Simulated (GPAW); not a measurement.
**TePb: optical spectrum from first principles**

Wanted: where TePb starts to absorb, how strongly, and its refractive index.

Method: DFT, PBE, plane-wave PAW (GPAW data sets), scalar-relativistic, RPA, optical limit, in GPAW 26.7.0.

This is a report of a sequence of runs, with most program output left out.

## Step 1: Set-up

It takes space group Fm-3m (No. 225, cubic). Conventional cell: a = 6.462 Å, b = 6.462 Å, c = 6.462 Å, α = 90.00°, β = 90.00°, γ = 90.00°. Nearest to Pb lie 6 Te at 3.23 Å. Te has 6 Pb at 3.23 Å nearest. Farther neighbours and most contacts between anions are not listed.

## Step 2: Ground state

First the ground state: is it a metal or has it a gap?

This step: DFT, PBE, plane-wave PAW (GPAW data sets), scalar-relativistic, ground state (GPAW 26.7.0).

The input, gs.py:

```python
from ase import Atoms
from ase.dft.bandgap import bandgap
from gpaw import GPAW, PW, FermiDirac

atoms = Atoms(['Pb', 'Te'],
              cell=[[0.000000000000, 3.231000000000, 3.231000000000],
                    [3.231000000000, 0.000000000000, 3.231000000000],
                    [3.231000000000, 3.231000000000, 0.000000000000]],
              scaled_positions=[[0.000000000000, 0.000000000000, 0.000000000000],
                                [0.500000000000, 0.500000000000, 0.500000000000]],
              pbc=[True, True, True])
atoms.calc = GPAW(mode=PW(500), xc='PBE', kpts={'size': (6, 6, 6), 'gamma': True},
                  occupations=FermiDirac(0.05), maxiter=150, txt='gs.txt')
print('energy (eV)', atoms.get_potential_energy())
print('Fermi level (eV)', atoms.calc.get_fermi_level())
print('valence electrons', atoms.calc.get_number_of_electrons())
print('gap (eV)', bandgap(atoms.calc, output=None)[0])
print('direct gap (eV)', bandgap(atoms.calc, direct=True, output=None)[0])
atoms.calc.write('gs.gpw')
```

The run is started by

```sh
> OMP_NUM_THREADS=1 python gs.py
```

It took 6 s on 1 thread of Arm Neoverse V2, shared host; peak memory 0.15 GiB.

Read-outs, printed or worked out from the files:

| Quantity | Value |
| --- | --- |
| energy | -7.795 eV |
| Fermi energy | 6.044 eV |
| gap on the k-mesh | 0.6922 eV |
| direct gap on the mesh | 0.6922 eV |
| electrons | 20 |

There is a gap, 0.69 eV on this mesh (points off the mesh can give less), so no carriers' term is needed.

## Step 3: Bands for the response

At the fixed density, many empty bands are solved on the mesh of the response, since the spectrum sums over them.

This step: DFT, PBE, plane-wave PAW (GPAW data sets), scalar-relativistic, bands at fixed density (GPAW 26.7.0).

The input, nscf.py:

```python
from ase.dft.bandgap import bandgap
from gpaw import GPAW, FermiDirac

calc = GPAW('gs.gpw').fixed_density(kpts={'size': (9, 9, 9), 'gamma': True}, nbands=48, convergence={'bands': 42},
                                    occupations=FermiDirac(0.001), txt='nscf.txt')
print('gap (eV)', bandgap(calc, output=None)[0])
print('direct gap (eV)', bandgap(calc, direct=True, output=None)[0])
print('top band over the Fermi level (eV)', min(calc.get_eigenvalues(kpt=k)[41] for k in range(len(calc.get_ibz_k_points()))) - calc.get_fermi_level())
calc.write('full.gpw', mode='all')
```

The run is started by

```sh
> OMP_NUM_THREADS=1 python nscf.py
```

Wall time 64 s (1 thread); peak memory 0.21 GiB.

Numbers from this step:

* gap on the k-mesh: 0.8757 eV
* direct gap on the mesh: 0.8757 eV

## Step 4: Dielectric function, RPA

Transitions between filled and empty bands, summed over the zone, give the optical response, so mesh, band count and broadening shape it.

The induced potential is part of this response.

This step: DFT, PBE, plane-wave PAW (GPAW data sets), scalar-relativistic, RPA, optical limit (GPAW 26.7.0).

The input, df.py:

```python
from gpaw.response.df import DielectricFunction

df = DielectricFunction('full.gpw', frequencies={'type': 'nonlinear', 'domega0': 0.03, 'omega2': 8},
                        ecut=50,
                        eta=0.15,
                        nbands=42,
                        txt='df.txt')
for direction in ['x']:
    df.get_dielectric_function(xc='RPA', direction=direction, filename=f'df_{direction}.csv')
```

The run is started by

```sh
> OMP_NUM_THREADS=1 python df.py
```

Wall time 8.8 s (1 thread); peak memory 0.3 GiB.

Numbers from this step:

```
electronic dielectric constant ε∞, mean over x, y and z (by symmetry where fewer were run) : 26.96
```

Some rows of df_x.csv (energy; Re and Im without local fields; Re and Im with them):

```text
0.000000, 29.168446, 0.000000, 26.961129, 0.000000
0.460735, 30.863015, 1.251561, 28.498823, 1.135106
0.943989, 37.623702, 5.042412, 34.573671, 4.570743
1.451455, 44.286114, 24.801215, 40.254602, 22.142948
1.984998, 1.645372, 65.108392, 5.364282, 60.264955
2.546682, -22.672867, 27.870441, -20.633320, 28.905322
3.138794, -11.704594, 10.116675, -11.588190, 10.215796
3.763875, -8.623805, 5.455329, -8.725588, 5.620249
4.424758, -4.409832, 3.189092, -4.831386, 3.139053
5.124608, -1.203933, 2.196307, -2.008672, 1.897813
5.866977, -0.024363, 3.938703, -0.630852, 2.888129
6.655862, -0.329760, 4.733264, -0.362437, 3.192340
7.495775, -2.834373, 3.366062, -2.023182, 3.183482
8.391833, -1.517017, 1.860205, -1.335015, 1.595043
9.349861, -1.251749, 1.567134, -1.043098, 1.231635
10.376517, -1.233985, 1.169340, -0.709774, 1.147399
11.479449, -0.750889, 0.803728, -0.456846, 0.784584
12.667487, -0.440205, 0.650314, -0.194838, 0.590351
13.950874, -0.154505, 0.392070, -0.038244, 0.366478
```

Sum at mesh points, not converged in k; values under the direct gap are tails of Lorentzian lines. Table of Im ε, E ∥ x by photon energy; read off at these points:

photon energy (eV), Im ε, E ∥ x and a bar:
```
     0.00        0.0 
     0.50        1.3 #
     1.00        5.3 ##
     1.50       23.7 ###########
     1.91       64.2 ##############################
     2.00       58.8 ###########################
     2.50       32.0 ###############
     3.00       11.5 #####
     3.50        7.4 ###
     4.00        3.9 ##
     4.50        3.0 #
     5.00        2.0 #
     5.50        2.2 #
     6.00        2.9 #
     6.50        3.0 #
     7.00        3.8 ##
     7.50        3.2 #
     8.00        2.2 #
     8.50        1.5 #
     9.00        1.6 #
     9.50        1.1 #
    10.00        1.4 #
    10.50        1.0 
    11.00        1.1 #
    11.50        0.8 
    12.00        0.7 
    12.50        0.6 
    13.00        0.5 
    13.50        0.6
```

The reflectivity at normal incidence, E ∥ x has structure finer than the step of the table below, so its rows give means over 0.5 eV, whole bins alone (the curve runs from 0 to 14.0 eV). Peaks (eV: height): 2.78: 76.3, 7.73: 47.3, 10.45: 36.0, 11.18: 38.7, 12.42: 33.1, 13.86: 27.7.

Sum at mesh points, not converged in k. The reflectivity at normal incidence, E ∥ x by photon energy; means over each step:

photon energy (eV), reflectivity at normal incidence, E ∥ x (%) and a bar from the least value:
```
      0.5       47.2 ###############
      1.0       51.6 #################
      1.5       58.2 #####################
      2.0       67.2 ##########################
      2.5       73.2 ##############################
      3.0       73.3 ##############################
      3.5       70.4 ############################
      4.0       69.8 ############################
      4.5       66.0 ##########################
      5.0       56.0 ####################
      5.5       35.1 ########
      6.0       28.3 ####
      6.5       30.6 #####
      7.0       33.8 #######
      7.5       43.3 #############
      8.0       44.0 #############
      8.5       40.5 ###########
      9.0       38.3 ##########
      9.5       36.5 #########
     10.0       32.7 ######
     10.5       33.2 #######
     11.0       34.5 #######
     11.5       34.5 #######
     12.0       27.2 ###
     12.5       30.0 #####
     13.0       25.9 ##
     13.5       21.8
```

Sum at mesh points, not converged in k; values under the direct gap are tails of Lorentzian lines. The Im ε, E ∥ x by photon energy; read off at these points:

```csv
photon energy (eV),without local fields,with local fields
0.00,0,0
0.50,1.40,1.27
1.00,5.85,5.28
1.50,26.9,23.7
1.88,71.3,63.5
1.91,71.2,64.2
2.00,63.3,58.8
2.50,31.0,32.0
3.00,11.2,11.5
3.50,7.45,7.43
4.00,3.87,3.88
4.50,3.09,3.03
5.00,2.17,1.96
5.50,2.93,2.21
6.00,4.13,2.88
6.50,4.14,2.97
7.00,5.10,3.77
7.50,3.34,3.17
8.00,2.47,2.16
8.50,1.88,1.54
9.00,1.95,1.58
9.50,1.56,1.09
10.00,1.61,1.36
10.50,1.07,1.02
11.00,1.03,1.07
11.50,0.791,0.776
12.00,0.839,0.738
12.50,0.606,0.586
13.00,0.491,0.469
13.50,0.557,0.591
```

The loss function −Im 1/ε at q → 0, E ∥ x has structure finer than the step of the table below, so its rows give means over 0.5 eV, whole bins alone (the curve runs from 0 to 14.0 eV). Peaks (eV: height): 13.08: 2.14.

Sum at mesh points, not converged in k; values under the direct gap are tails of Lorentzian lines. Loss function −Im 1/ε at q → 0, E ∥ x against energy loss; means over each step:

```csv
energy loss (eV),"loss function −Im 1/ε at q → 0, E ∥ x"
0.5,0.00158
1.0,0.00432
1.5,0.0103
2.0,0.0169
2.5,0.0224
3.0,0.0360
3.5,0.0507
4.0,0.0692
4.5,0.0998
5.0,0.197
5.5,0.350
6.0,0.319
6.5,0.299
7.0,0.253
7.5,0.235
8.0,0.299
8.5,0.402
9.0,0.436
9.5,0.584
10.0,0.592
10.5,0.707
11.0,0.704
11.5,0.982
12.0,1.20
12.5,1.33
13.0,1.82
13.5,1.72
```

At chosen wavelengths:

```csv
wavelength (nm),n,k,R (%),1/α
1550,5.69,0.276,49.2,447 nm
633,6.02,5.171,68.3,9.7 nm
450,1.84,4.782,76.2,7.5 nm
405,1.41,3.832,72.5,8.4 nm
365,1.21,3.426,70.9,8.5 nm
248,0.57,1.726,58.2,11 nm
193,1.08,1.442,32.6,11 nm
```

Below the direct gap, k and the depth come from the tails of the Lorentzian lines, not from transitions.

## Step 5: Summary of results

| Item | Value |
| --- | --- |
| electronic dielectric constant ε∞, mean over x, y and z (by symmetry where fewer were run) (RPA) | 27.0 |

At this level (PBE, RPA) TePb has ε∞ = 27.0 and n = 5.69 at 1550 nm. On the mesh the gap is 0.88 eV and the least direct gap 0.88 eV. Local fields change the static value along x from 29.17 to 26.96 (-8 %). Excitons and phonon-assisted transitions are missing; PBE gaps are as a rule too small, which pulls the onset down and ε∞ up, while the missing spin-orbit coupling works the other way with such heavy atoms. Spin-orbit coupling is left out although heavy atoms are present. The sum runs over mesh points 0.19 Å⁻¹ apart with no interpolation, so peaks are partly noise of the mesh; over so small a direct gap single mesh points weigh heavily, so ε∞, n and their changes from run to run can be far off.

[Machine, clock and banner lines and Python warnings are left out of the logs.]

[Logs are printed without paths, hosts, clocks, repeated set-up lines and the standing remarks that a program may print on its own settings, such as how far it seeks lower states.]

[Hosts, paths, dates, database ids (printed as entryN), source tags and the programs' standing remarks are cut or masked in the printed files.]
